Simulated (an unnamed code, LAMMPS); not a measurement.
# A frame of ionic liquid ethylpyridinium Br- with water from 450 K (195 atoms): where an added charge goes

Does an extra electron or hole in a frame of ionic liquid ethylpyridinium Br- with water from 450 K (195 atoms) stay spread out, or do the atoms trap it?

Program: the unnamed code. Level of theory: Kohn-Sham DFT, PBE+D4, PAW (set soft_2), plane waves. Results are calculated unless marked as measured.

## 1. Starting point

The cell holds 195 atoms: 63 C, 9 N, 106 H, 8 O and 9 Br. Cell: a = 12.890 Å, b = 12.890 Å, c = 12.890 Å, α = 90.0°, β = 90.0°, γ = 90.0°. 9 ethylpyridinium, 9 Br-, 8 H2O placed at random, at 1.42 g/cm³; overlaps pushed apart, then 10 ps at 700 K with Joung-Cheatham ions (J. Phys. Chem. B 112, 9020 (2008)); MMFF94 bonds, angles, torsions, charges and radii (Halgren, J. Comput. Chem. 17, 490 (1996)) in harmonic and 12-6 forms; SPC/E water (Berendsen, Grigera and Straatsma, J. Phys. Chem. 91, 6269 (1987)); charges of ions scaled by 0.8. Snapshot after 30 ps at 450 K and fixed volume.

What the set-up can't give: The network of contacts between molecules at the start is that of the classical potential that made the cell, and needn't be the one that DFT or experiment would give. The Brillouin zone is sampled at Γ only, in a cell whose shortest periodic width is 13 Å. The liquid is relaxed first, so the results are those of a frozen frame at zero temperature.

## 2. Single point at the start

The forces at the start show how far the geometry lies from a minimum of this functional.

input.yaml

```yaml
crystal:
  lattice:
    - [12.89026, 0.0, 0.0]
    - [0.0, 12.89026, 0.0]
    - [0.0, 0.0, 12.89026]
  atoms:
    - { symbol: C, position: [0.96639, 0.75838, 0.20593] }
    - { symbol: C, position: [0.8748, 0.76887, 0.27269] }
    - { symbol: "N", position: [0.77601, 0.74244, 0.22118] }
    - { symbol: C, position: [0.69936, 0.81191, 0.22263] }
    - { symbol: C, position: [0.59768, 0.78566, 0.18835] }
    - { symbol: C, position: [0.57859, 0.68502, 0.1565] }
    - { symbol: C, position: [0.66329, 0.61262, 0.16591] }
    - { symbol: C, position: [0.76103, 0.64752, 0.19699] }
    - { symbol: H, position: [0.96753, 0.79575, 0.13482] }
    - { symbol: H, position: [0.98461, 0.67286, 0.19413] }
    - { symbol: H, position: [0.03066, 0.79684, 0.24772] }
    - { symbol: H, position: [0.87685, 0.72918, 0.34214] }
    - { symbol: H, position: [0.86901, 0.85182, 0.28709] }
    - { symbol: H, position: [0.71802, 0.89247, 0.24884] }
    - { symbol: H, position: [0.5402, 0.84204, 0.19479] }
    - { symbol: H, position: [0.49935, 0.65751, 0.13458] }
    - { symbol: H, position: [0.66233, 0.53561, 0.16218] }
    - { symbol: H, position: [0.82091, 0.59295, 0.21234] }
    - { symbol: C, position: [0.25088, 0.30379, 0.37662] }
    - { symbol: C, position: [0.32519, 0.2996, 0.46572] }
    - { symbol: "N", position: [0.3127, 0.40038, 0.52476] }
    - { symbol: C, position: [0.22714, 0.41456, 0.58268] }
    - { symbol: C, position: [0.22877, 0.49057, 0.6665] }
    - { symbol: C, position: [0.30758, 0.56222, 0.65698] }
    - { symbol: C, position: [0.385, 0.55523, 0.58577] }
    - { symbol: C, position: [0.39303, 0.47036, 0.51979] }
    - { symbol: H, position: [0.27494, 0.35536, 0.3105] }
    - { symbol: H, position: [0.17134, 0.32522, 0.39975] }
    - { symbol: H, position: [0.2482, 0.22832, 0.34194] }
    - { symbol: H, position: [0.31101, 0.23278, 0.51384] }
    - { symbol: H, position: [0.39909, 0.29245, 0.42314] }
    - { symbol: H, position: [0.17193, 0.35205, 0.58664] }
    [... 157 atom lines left out ...]
    - { symbol: Br, position: [0.91788, 0.44202, 0.09748] }
    - { symbol: Br, position: [0.04, 0.55151, 0.40071] }
    - { symbol: Br, position: [0.18972, 0.15832, 0.71238] }
    - { symbol: Br, position: [0.86618, 0.03468, 0.14659] }
    - { symbol: Br, position: [0.52594, 0.34127, 0.70749] }
    - { symbol: Br, position: [0.47518, 0.379, 0.21312] }
kpoints:
  mp_grid: { grid: [1, 1, 1] }
hamiltonian:
  xc: pbe
  dispersion: d4
scf:
  occupations: { method: gaussian, width: 0.05 }
output:
  forces: true
```

Started as:

```
$ dft run input.yaml --threads 4 --pin off --max-ram 8192MiB --backend cpu --events-out ev --progress --plain --runs-dir out
```

Numbers of over 12 decimals in the logs are rounded to 6 here.

The log of the run:

```text
[...]
Pseudopotentials: kind: paw
Pseudopotential: C, paw, valence charge 4, recommended cutoff 420 eV (normal), C.paw
Pseudopotential: N, paw, valence charge 5, recommended cutoff 420 eV (normal), N.paw
Pseudopotential: H, paw, valence charge 1, recommended cutoff 420 eV (normal), H.paw
Pseudopotential: O, paw, valence charge 6, recommended cutoff 420 eV (normal), O.paw
Pseudopotential: Br, paw, valence charge 7, recommended cutoff 420 eV (normal), Br.paw
[...]
Crystal: 195 atoms, lattice volume = 2141.830 Å³
Basis set: ecut = 420 eV, 41851 PW (Γ), exchange–correlation on 180×180×180 points (8 copies of the dense FFT grid, shifted against one another)
Bands: 452, of which v1, the nominal top of the filled ones, is band 257 counted from 1 (256 counted from 0)
Symmetry: 1 space group operations
Space group: P1 (ITA 1), of the structure as read, at distance tolerance 1.3e-4 Å
k-points: 1
[...]
Initial density: superposition of atomic densities (neutral atoms: chi_scale 0, normalization atom), corrected by the library's trained network
Initial wavefunctions: pseudopotential atomic-orbital guess
[...]
SCF iter   1: F=—  HF=-50558.250165 eV  |F-HF|=—  |Δ(HF+E_count)|=         —  Δρ=5.73e-3  dr2=2.30e0  ethr=1.77e-3  ⟨swp⟩=6.0  Hψ=2148  notcnv=0  defer=94
preconditioner: auto → Resta (q_TF=auto, 2.151 Å⁻¹)  ε∞=2.5  [insulator: Δε(μ)=2.100 eV  Ē_g=14.737 eV  σ=0.050 eV  W_gap=1.00  n_scr=364 (ndim 8)  ℏωp=17.8 eV  f_vac=0.142  D(μ)=0.00/eV (n_scr^D=0)  ε∞_Penn≈2.5]
SCF iter   2: F=—  HF=-50557.586163 eV  |F-HF|=—  |Δ(HF+E_count)|=   6.64e-1  Δρ=2.87e-3  dr2=3.67e-1  ethr=4.48e-4  ⟨swp⟩=2.0  Hψ=529  notcnv=0  defer=186
SCF iter   3: F=—  HF=-50557.478427 eV  |F-HF|=—  |Δ(HF+E_count)|=   1.08e-1  Δρ=1.39e-3  dr2=6.89e-2  ethr=7.14e-5  ⟨swp⟩=3.0  Hψ=463  notcnv=0  defer=32
automatic band count: iteration 3 solves 298 bands in place of 452: the levels show a gap, and the empty bands left out lie too high to hold charge; the band table lists the bands solved (type scf.n_extra_bands for more)
SCF iter   4: F=—  HF=-50557.464268 eV  |F-HF|=—  |Δ(HF+E_count)|=   1.42e-2  Δρ=6.43e-4  dr2=1.20e-2  ethr=1.34e-5  ⟨swp⟩=2.0  Hψ=599  notcnv=0  defer=32
SCF iter   5: F=—  HF=-50557.463127 eV  |F-HF|=—  |Δ(HF+E_count)|=   1.14e-3  Δρ=2.18e-4  dr2=1.09e-3  ethr=2.34e-6  ⟨swp⟩=2.0  Hψ=516  notcnv=0  defer=32
[...]
SCF iter   9: F=—  HF=-50557.463660 eV  |F-HF|=—  |Δ(HF+E_count)|=   2.30e-6  Δρ=4.54e-6  dr2=4.89e-7  ethr=6.74e-10  ⟨swp⟩=2.0  Hψ=518  notcnv=0  defer=32
SCF iter  10: F=-50557.463661 eV  HF=-50557.463661 eV  |F-HF|=4.01e-8  |Δ(HF+E_count)|=   3.33e-7  Δρ=1.49e-6  dr2=6.22e-8  ethr=1.95e-11  ⟨swp⟩=5.0  Hψ=1192  notcnv=0
SCF 1 converged in 10 iterations: F = -50557.463661 eV  dr2 = 6.22e-8
[...]
SCF converged after 10 iterations
Free energy (F): -50557.463661 eV
Harris-Foulkes:  -50557.463661 eV  (|F-HF|=4.01e-8)
Internal energy: -50557.463661 eV  (E = F + TS)
E sigma→0 (E₀):  -50557.463661 eV
Fermi energy:    1.312865 eV
--- Per-component energies (eV) ---
[...]
Σ components = -50557.463661   (vs F -50557.463661, Δ=0.00e0)
--- Forces (eV/Å), atoms counted from 1 ---
  atom   1  C      1.94692805    -2.88674995     1.32628309
  atom   2  C     -0.78240286     2.89353128    -1.99385175
  atom   3  N      0.73177348     3.00634628     1.56258536
  atom   4  C     -1.78785407     1.51523617    -0.54113754
[...]
atom 195  Br     0.08155314     0.21936513     0.14005478
  max |Σ_I F_I| component: 1.34e-4 eV/Å
```

Elapsed: 24 s, on 4 threads of Arm Neoverse V2, shared host; peak memory 2.9 GiB.

In the SCF lines HF is the Harris–Foulkes energy and dr2 the Hartree energy of the density residual, in eV; the loop may stop once dr2 is under the threshold and the program's other checks hold. Hψ counts applications of the Hamiltonian.

The r.m.s. force at the start is 1.1 eV/Å.

## 3. Relaxation

The atoms are relaxed in the fixed cell, aiming at the force tolerance of the input.

input.yaml

```yaml
crystal:
  lattice:
    - [12.89026, 0.0, 0.0]
    - [0.0, 12.89026, 0.0]
    - [0.0, 0.0, 12.89026]
  atoms:
    [... the 195 atom lines of step 2 ...]
kpoints:
  mp_grid: { grid: [1, 1, 1] }
hamiltonian:
  xc: pbe
  dispersion: d4
scf:
  occupations: { method: gaussian, width: 0.05 }
output:
  forces: true
relax:
  f_tol: 0.06
  max_steps: 150
```

The log of the run:

```text
[...]
Crystal: 195 atoms, lattice volume = 2141.830 Å³
Basis set: ecut = 420 eV, 41851 PW (Γ), exchange–correlation on 180×180×180 points (8 copies of the dense FFT grid, shifted against one another)
Bands: 452, of which v1, the nominal top of the filled ones, is band 257 counted from 1 (256 counted from 0)
Symmetry: 1 space group operations
[...]
k-points: 1
[...]
SCF iter   1: F=—  HF=-50558.250164 eV  |F-HF|=—  |Δ(HF+E_count)|=         —  Δρ=5.73e-3  dr2=2.30e0  ethr=1.77e-3  ⟨swp⟩=6.0  Hψ=2148  notcnv=0  defer=94
[...]
SCF iter   6: F=—  HF=-50557.463587 eV  |F-HF|=—  |Δ(HF+E_count)|=   2.72e-4  Δρ=1.05e-4  dr2=2.74e-4  ethr=2.12e-7  ⟨swp⟩=2.0  Hψ=518  notcnv=0  defer=186
SCF iter   7: F=-50557.463651 eV  HF=-50557.463645 eV  |F-HF|=5.58e-6  |Δ(HF+E_count)|=   5.83e-5  Δρ=2.95e-5  dr2=2.30e-5  ethr=1.75e-8  ⟨swp⟩=3.0  Hψ=1230  notcnv=0
SCF 1 converged in 7 iterations: F = -50557.463651 eV  dr2 = 2.30e-5
[...]
relax step   1: F+E_penalty+E_count = -50557.46365083 eV  Δ(F+E_penalty+E_count) = +0.000e0 eV  max|allowed force component| = 5.336e0 eV/Å  Δτ_max = 0.0000 Å  (7 SCF iters, dr2 threshold 9.00e-5 eV, accepted)
[...]
relax step   2: F+E_penalty+E_count = -50565.53987694 eV  Δ(F+E_penalty+E_count) = -8.076e0 eV  max|allowed force component| = 2.219e0 eV/Å  Δτ_max = 0.1985 Å  (7 SCF iters, dr2 threshold 1.00e-4 eV, accepted)
[...]
relax step   3: F+E_penalty+E_count = -50567.68674769 eV  Δ(F+E_penalty+E_count) = -2.147e0 eV  max|allowed force component| = 1.237e0 eV/Å  Δτ_max = 0.1942 Å  (6 SCF iters, dr2 threshold 1.00e-4 eV, accepted)
relax step   4: F+E_penalty+E_count = -50568.36960661 eV  Δ(F+E_penalty+E_count) = -6.829e-1 eV  max|allowed force component| = 1.252e0 eV/Å  Δτ_max = 0.1977 Å  (7 SCF iters, dr2 threshold 1.00e-4 eV, accepted)
relax step   5: F+E_penalty+E_count = -50568.78316292 eV  Δ(F+E_penalty+E_count) = -4.136e-1 eV  max|allowed force component| = 1.178e0 eV/Å  Δτ_max = 0.1950 Å  (6 SCF iters, dr2 threshold 1.00e-4 eV, accepted)
relax step   6: F+E_penalty+E_count = -50568.90218293 eV  Δ(F+E_penalty+E_count) = -1.190e-1 eV  max|allowed force component| = 2.530e0 eV/Å  Δτ_max = 0.1952 Å  (6 SCF iters, dr2 threshold 1.00e-4 eV, accepted)
relax step   7: F+E_penalty+E_count = -50569.29238773 eV  Δ(F+E_penalty+E_count) = -3.902e-1 eV  max|allowed force component| = 1.296e0 eV/Å  Δτ_max = 0.2000 Å  (6 SCF iters, dr2 threshold 1.00e-4 eV, accepted)
relax step   8: F+E_penalty+E_count = -50569.49958730 eV  Δ(F+E_penalty+E_count) = -2.072e-1 eV  max|allowed force component| = 7.731e-1 eV/Å  Δτ_max = 0.1916 Å  (6 SCF iters, dr2 threshold 1.00e-4 eV, accepted)
relax step   9: F+E_penalty+E_count = -50569.67284391 eV  Δ(F+E_penalty+E_count) = -1.733e-1 eV  max|allowed force component| = 2.060e-1 eV/Å  Δτ_max = 0.2000 Å  (6 SCF iters, dr2 threshold 1.00e-4 eV, accepted)
relax step  10: F+E_penalty+E_count = -50569.75349129 eV  Δ(F+E_penalty+E_count) = -8.065e-2 eV  max|allowed force component| = 5.446e-1 eV/Å  Δτ_max = 0.1951 Å  (9 SCF iters, accepted)
relax step  11: F+E_penalty+E_count = -50569.80215603 eV  Δ(F+E_penalty+E_count) = -4.866e-2 eV  max|allowed force component| = 4.954e-1 eV/Å  Δτ_max = 0.1348 Å  (7 SCF iters, dr2 threshold 2.11e-5 eV, accepted)
relax step  12: F+E_penalty+E_count = -50569.84670108 eV  Δ(F+E_penalty+E_count) = -4.455e-2 eV  max|allowed force component| = 6.360e-1 eV/Å  Δτ_max = 0.1382 Å  (6 SCF iters, dr2 threshold 1.00e-4 eV, accepted)
relax step  13: F+E_penalty+E_count = -50569.87378004 eV  Δ(F+E_penalty+E_count) = -2.708e-2 eV  max|allowed force component| = 9.809e-1 eV/Å  Δτ_max = 0.1216 Å  (5 SCF iters, dr2 threshold 1.00e-4 eV, accepted)
relax step  14: F+E_penalty+E_count = -50569.90262146 eV  Δ(F+E_penalty+E_count) = -2.884e-2 eV  max|allowed force component| = 9.462e-1 eV/Å  Δτ_max = 0.0861 Å  (5 SCF iters, dr2 threshold 1.00e-4 eV, accepted)
relax step  15: F+E_penalty+E_count = -50569.93582034 eV  Δ(F+E_penalty+E_count) = -3.320e-2 eV  max|allowed force component| = 8.543e-1 eV/Å  Δτ_max = 0.1087 Å  (5 SCF iters, dr2 threshold 1.00e-4 eV, accepted)
relax step  16: F+E_penalty+E_count = -50569.96150388 eV  Δ(F+E_penalty+E_count) = -2.568e-2 eV  max|allowed force component| = 7.472e-1 eV/Å  Δτ_max = 0.1901 Å  (6 SCF iters, dr2 threshold 1.00e-4 eV, accepted)
relax step  17: F+E_penalty+E_count = -50569.98531657 eV  Δ(F+E_penalty+E_count) = -2.381e-2 eV  max|allowed force component| = 5.757e-1 eV/Å  Δτ_max = 0.0762 Å  (5 SCF iters, dr2 threshold 1.00e-4 eV, accepted)
relax step  18: F+E_penalty+E_count = -50570.01374561 eV  Δ(F+E_penalty+E_count) = -2.843e-2 eV  max|allowed force component| = 4.017e-1 eV/Å  Δτ_max = 0.1346 Å  (6 SCF iters, dr2 threshold 1.00e-4 eV, accepted)
relax step  19: F+E_penalty+E_count = -50570.03405561 eV  Δ(F+E_penalty+E_count) = -2.031e-2 eV  max|allowed force component| = 4.184e-1 eV/Å  Δτ_max = 0.0745 Å  (5 SCF iters, dr2 threshold 7.86e-5 eV, accepted)
[...]
relax step  42: F+E_penalty+E_count = -50570.29442141 eV  Δ(F+E_penalty+E_count) = +3.048e-3 eV  max|allowed force component| = 2.096e-1 eV/Å  Δτ_max = 0.1831 Å  (7 SCF iters, dr2 threshold 1.18e-5 eV, rejected (line search))
relax step  43: F+E_penalty+E_count = -50570.30962533 eV  Δ(F+E_penalty+E_count) = -1.216e-2 eV  max|allowed force component| = 7.750e-2 eV/Å  Δτ_max = 0.0898 Å  (9 SCF iters, accepted)
relax step  44: F+E_penalty+E_count = -50570.30974416 eV  Δ(F+E_penalty+E_count) = -1.188e-4 eV  max|allowed force component| = 9.438e-2 eV/Å  Δτ_max = 0.0953 Å  (8 SCF iters, accepted)
relax step  45: F+E_penalty+E_count = -50570.32613939 eV  Δ(F+E_penalty+E_count) = -1.640e-2 eV  max|allowed force component| = 1.701e-1 eV/Å  Δτ_max = 0.1452 Å  (9 SCF iters, accepted)
relax step  46: F+E_penalty+E_count = -50570.32587909 eV  Δ(F+E_penalty+E_count) = +2.603e-4 eV  max|allowed force component| = 3.317e-1 eV/Å  Δτ_max = 0.1466 Å  (6 SCF iters, dr2 threshold 2.89e-5 eV, rejected (line search))
relax step  47: F+E_penalty+E_count = -50570.33357575 eV  Δ(F+E_penalty+E_count) = -7.436e-3 eV  max|allowed force component| = 1.764e-1 eV/Å  Δτ_max = 0.0719 Å  (9 SCF iters, accepted)
[...]
relax step  51: F+E_penalty+E_count = -50570.34969943 eV  Δ(F+E_penalty+E_count) = -2.688e-3 eV  max|allowed force component| = 1.729e-1 eV/Å  Δτ_max = 0.0201 Å  (4 SCF iters, dr2 threshold 2.48e-5 eV, accepted)
relax step  52: F+E_penalty+E_count = -50570.35476875 eV  Δ(F+E_penalty+E_count) = -5.069e-3 eV  max|allowed force component| = 1.694e-1 eV/Å  Δτ_max = 0.1017 Å  (6 SCF iters, dr2 threshold 2.03e-5 eV, accepted)
relax step  53: F+E_penalty+E_count = -50570.35733298 eV  Δ(F+E_penalty+E_count) = -2.564e-3 eV  max|allowed force component| = 1.866e-1 eV/Å  Δτ_max = 0.0738 Å  (5 SCF iters, dr2 threshold 2.35e-5 eV, accepted)
relax step  54: F+E_penalty+E_count = -50570.35924342 eV  Δ(F+E_penalty+E_count) = -1.910e-3 eV  max|allowed force component| = 1.707e-1 eV/Å  Δτ_max = 0.0333 Å  (5 SCF iters, dr2 threshold 3.34e-5 eV, accepted)
relax step  55: F+E_penalty+E_count = -50570.36277097 eV  Δ(F+E_penalty+E_count) = -3.528e-3 eV  max|allowed force component| = 9.698e-2 eV/Å  Δτ_max = 0.1080 Å  (6 SCF iters, dr2 threshold 2.44e-5 eV, accepted)
relax step  56: F+E_penalty+E_count = -50570.36470116 eV  Δ(F+E_penalty+E_count) = -1.930e-3 eV  max|allowed force component| = 6.074e-2 eV/Å  Δτ_max = 0.0242 Å  (7 SCF iters, accepted)
relax step  57: F+E_penalty+E_count = -50570.35562278 eV  Δ(F+E_penalty+E_count) = +9.078e-3 eV  max|allowed force component| = 2.406e-1 eV/Å  Δτ_max = 0.1746 Å  (9 SCF iters, rejected (line search))
relax step  58: F+E_penalty+E_count = -50570.36886394 eV  Δ(F+E_penalty+E_count) = -4.163e-3 eV  max|allowed force component| = 5.679e-2 eV/Å  Δτ_max = 0.0844 Å  (9 SCF iters, accepted)
relax step  59: F+E_penalty+E_count = -50570.36523171 eV  Δ(F+E_penalty+E_count) = +3.632e-3 eV  max|allowed force component| = 1.509e-1 eV/Å  Δτ_max = 0.0976 Å  (9 SCF iters, rejected (line search))
relax step  60: F+E_penalty+E_count = -50570.37099887 eV  Δ(F+E_penalty+E_count) = -2.135e-3 eV  max|allowed force component| = 5.818e-2 eV/Å  Δτ_max = 0.0473 Å  (8 SCF iters, accepted)
relax step  61: F+E_penalty+E_count = -50570.37212050 eV  Δ(F+E_penalty+E_count) = -1.122e-3 eV  max|allowed force component| = 7.208e-2 eV/Å  Δτ_max = 0.0484 Å  (8 SCF iters, accepted)
relax step  62: F+E_penalty+E_count = -50570.37307803 eV  Δ(F+E_penalty+E_count) = -9.575e-4 eV  max|allowed force component| = 9.113e-2 eV/Å  Δτ_max = 0.0713 Å  (6 SCF iters, dr2 threshold 5.20e-6 eV, accepted)
relax step  63: F+E_penalty+E_count = -50570.37354152 eV  Δ(F+E_penalty+E_count) = -4.635e-4 eV  max|allowed force component| = 8.887e-2 eV/Å  Δτ_max = 0.0311 Å  (5 SCF iters, dr2 threshold 8.30e-6 eV, accepted)
relax step  64: F+E_penalty+E_count = -50570.37454144 eV  Δ(F+E_penalty+E_count) = -9.999e-4 eV  max|allowed force component| = 8.610e-2 eV/Å  Δτ_max = 0.0136 Å  (4 SCF iters, dr2 threshold 7.51e-6 eV, accepted)
relax step  65: F+E_penalty+E_count = -50570.37447664 eV  Δ(F+E_penalty+E_count) = +6.480e-5 eV  max|allowed force component| = 7.494e-2 eV/Å  Δτ_max = 0.0232 Å  (5 SCF iters, dr2 threshold 6.96e-6 eV, rejected (line search))
relax step  66: F+E_penalty+E_count = -50570.37454299 eV  Δ(F+E_penalty+E_count) = -1.552e-6 eV  max|allowed force component| = 8.520e-2 eV/Å  Δτ_max = 0.0000 Å  (7 SCF iters, accepted)
relax step  67: F+E_penalty+E_count = -50570.37446130 eV  Δ(F+E_penalty+E_count) = +8.169e-5 eV  max|allowed force component| = 7.648e-2 eV/Å  Δτ_max = 0.0235 Å  (5 SCF iters, dr2 threshold 6.81e-6 eV, rejected (line search))
relax step  68: F+E_penalty+E_count = -50570.37526623 eV  Δ(F+E_penalty+E_count) = -7.232e-4 eV  max|allowed force component| = 6.698e-2 eV/Å  Δτ_max = 0.0113 Å  (7 SCF iters, accepted)
[...]
relax step  69: F+E_penalty+E_count = -50570.37587751 eV  Δ(F+E_penalty+E_count) = -6.113e-4 eV  max|allowed force component| = 5.418e-2 eV/Å  Δτ_max = 0.0361 Å  (7 SCF iters, accepted)
SCF converged after 7 iterations
Free energy (F): -50570.375878 eV
[...]
Internal energy: -50570.375878 eV  (E = F + TS)
E sigma→0 (E₀):  -50570.375878 eV
Fermi energy:    1.251224 eV
[...]
Σ components = -50570.375878   (vs F -50570.375878, Δ=0.00e0)
--- Forces (eV/Å), atoms counted from 1 ---
  atom   1  C      0.00156333     0.00064296    -0.00125280
  atom   2  C     -0.00087637    -0.00071190     0.00013500
  atom   3  N     -0.00098210     0.00019704    -0.00040911
  atom   4  C     -0.00074548     0.00179781     0.00061021
[...]
atom 195  Br    -0.00090380     0.00029920    -0.00114907
  max |Σ_I F_I| component: 7.02e-5 eV/Å
--- Relaxed structure (69 steps of the walk, 62 accepted, 0 SCFs on fresh bases) ---
  F+E_penalty+E_count = -50570.37587751 eV   max|allowed force component| = 5.418e-2 eV/Å
  atoms:
    - { symbol: C, position: [0.961895, 0.719199, 0.178841] }
    - { symbol: C, position: [0.877575, 0.727547, 0.260756] }
    - { symbol: N, position: [0.771598, 0.720053, 0.216375] }
    - { symbol: C, position: [0.706822, 0.802182, 0.220717] }
[...]
- { symbol: Br, position: [0.456742, 0.452007, 0.230193] }
```

Elapsed: 23 min, on 4 threads; peak memory 2.9 GiB; 89 min of CPU time.

The relaxation converged after 69 steps, 12.9 eV below its start, with a largest force component of 0.054 eV/Å.

[end of part 1 of 3]

[Logs are printed without paths, hosts, clocks, repeated set-up lines and the standing remarks that a program may print on its own settings, such as how far it seeks lower states.]

[Hosts, paths, dates, database ids (printed as entryN), source tags and the programs' standing remarks are cut or masked in the printed files.]

[The MMFF94 radii named for the starting cell were scaled by 0.96; in molecules described by MMFF94, hydrogen bound to N, O or S took a small fixed 12-6 site in their place.]
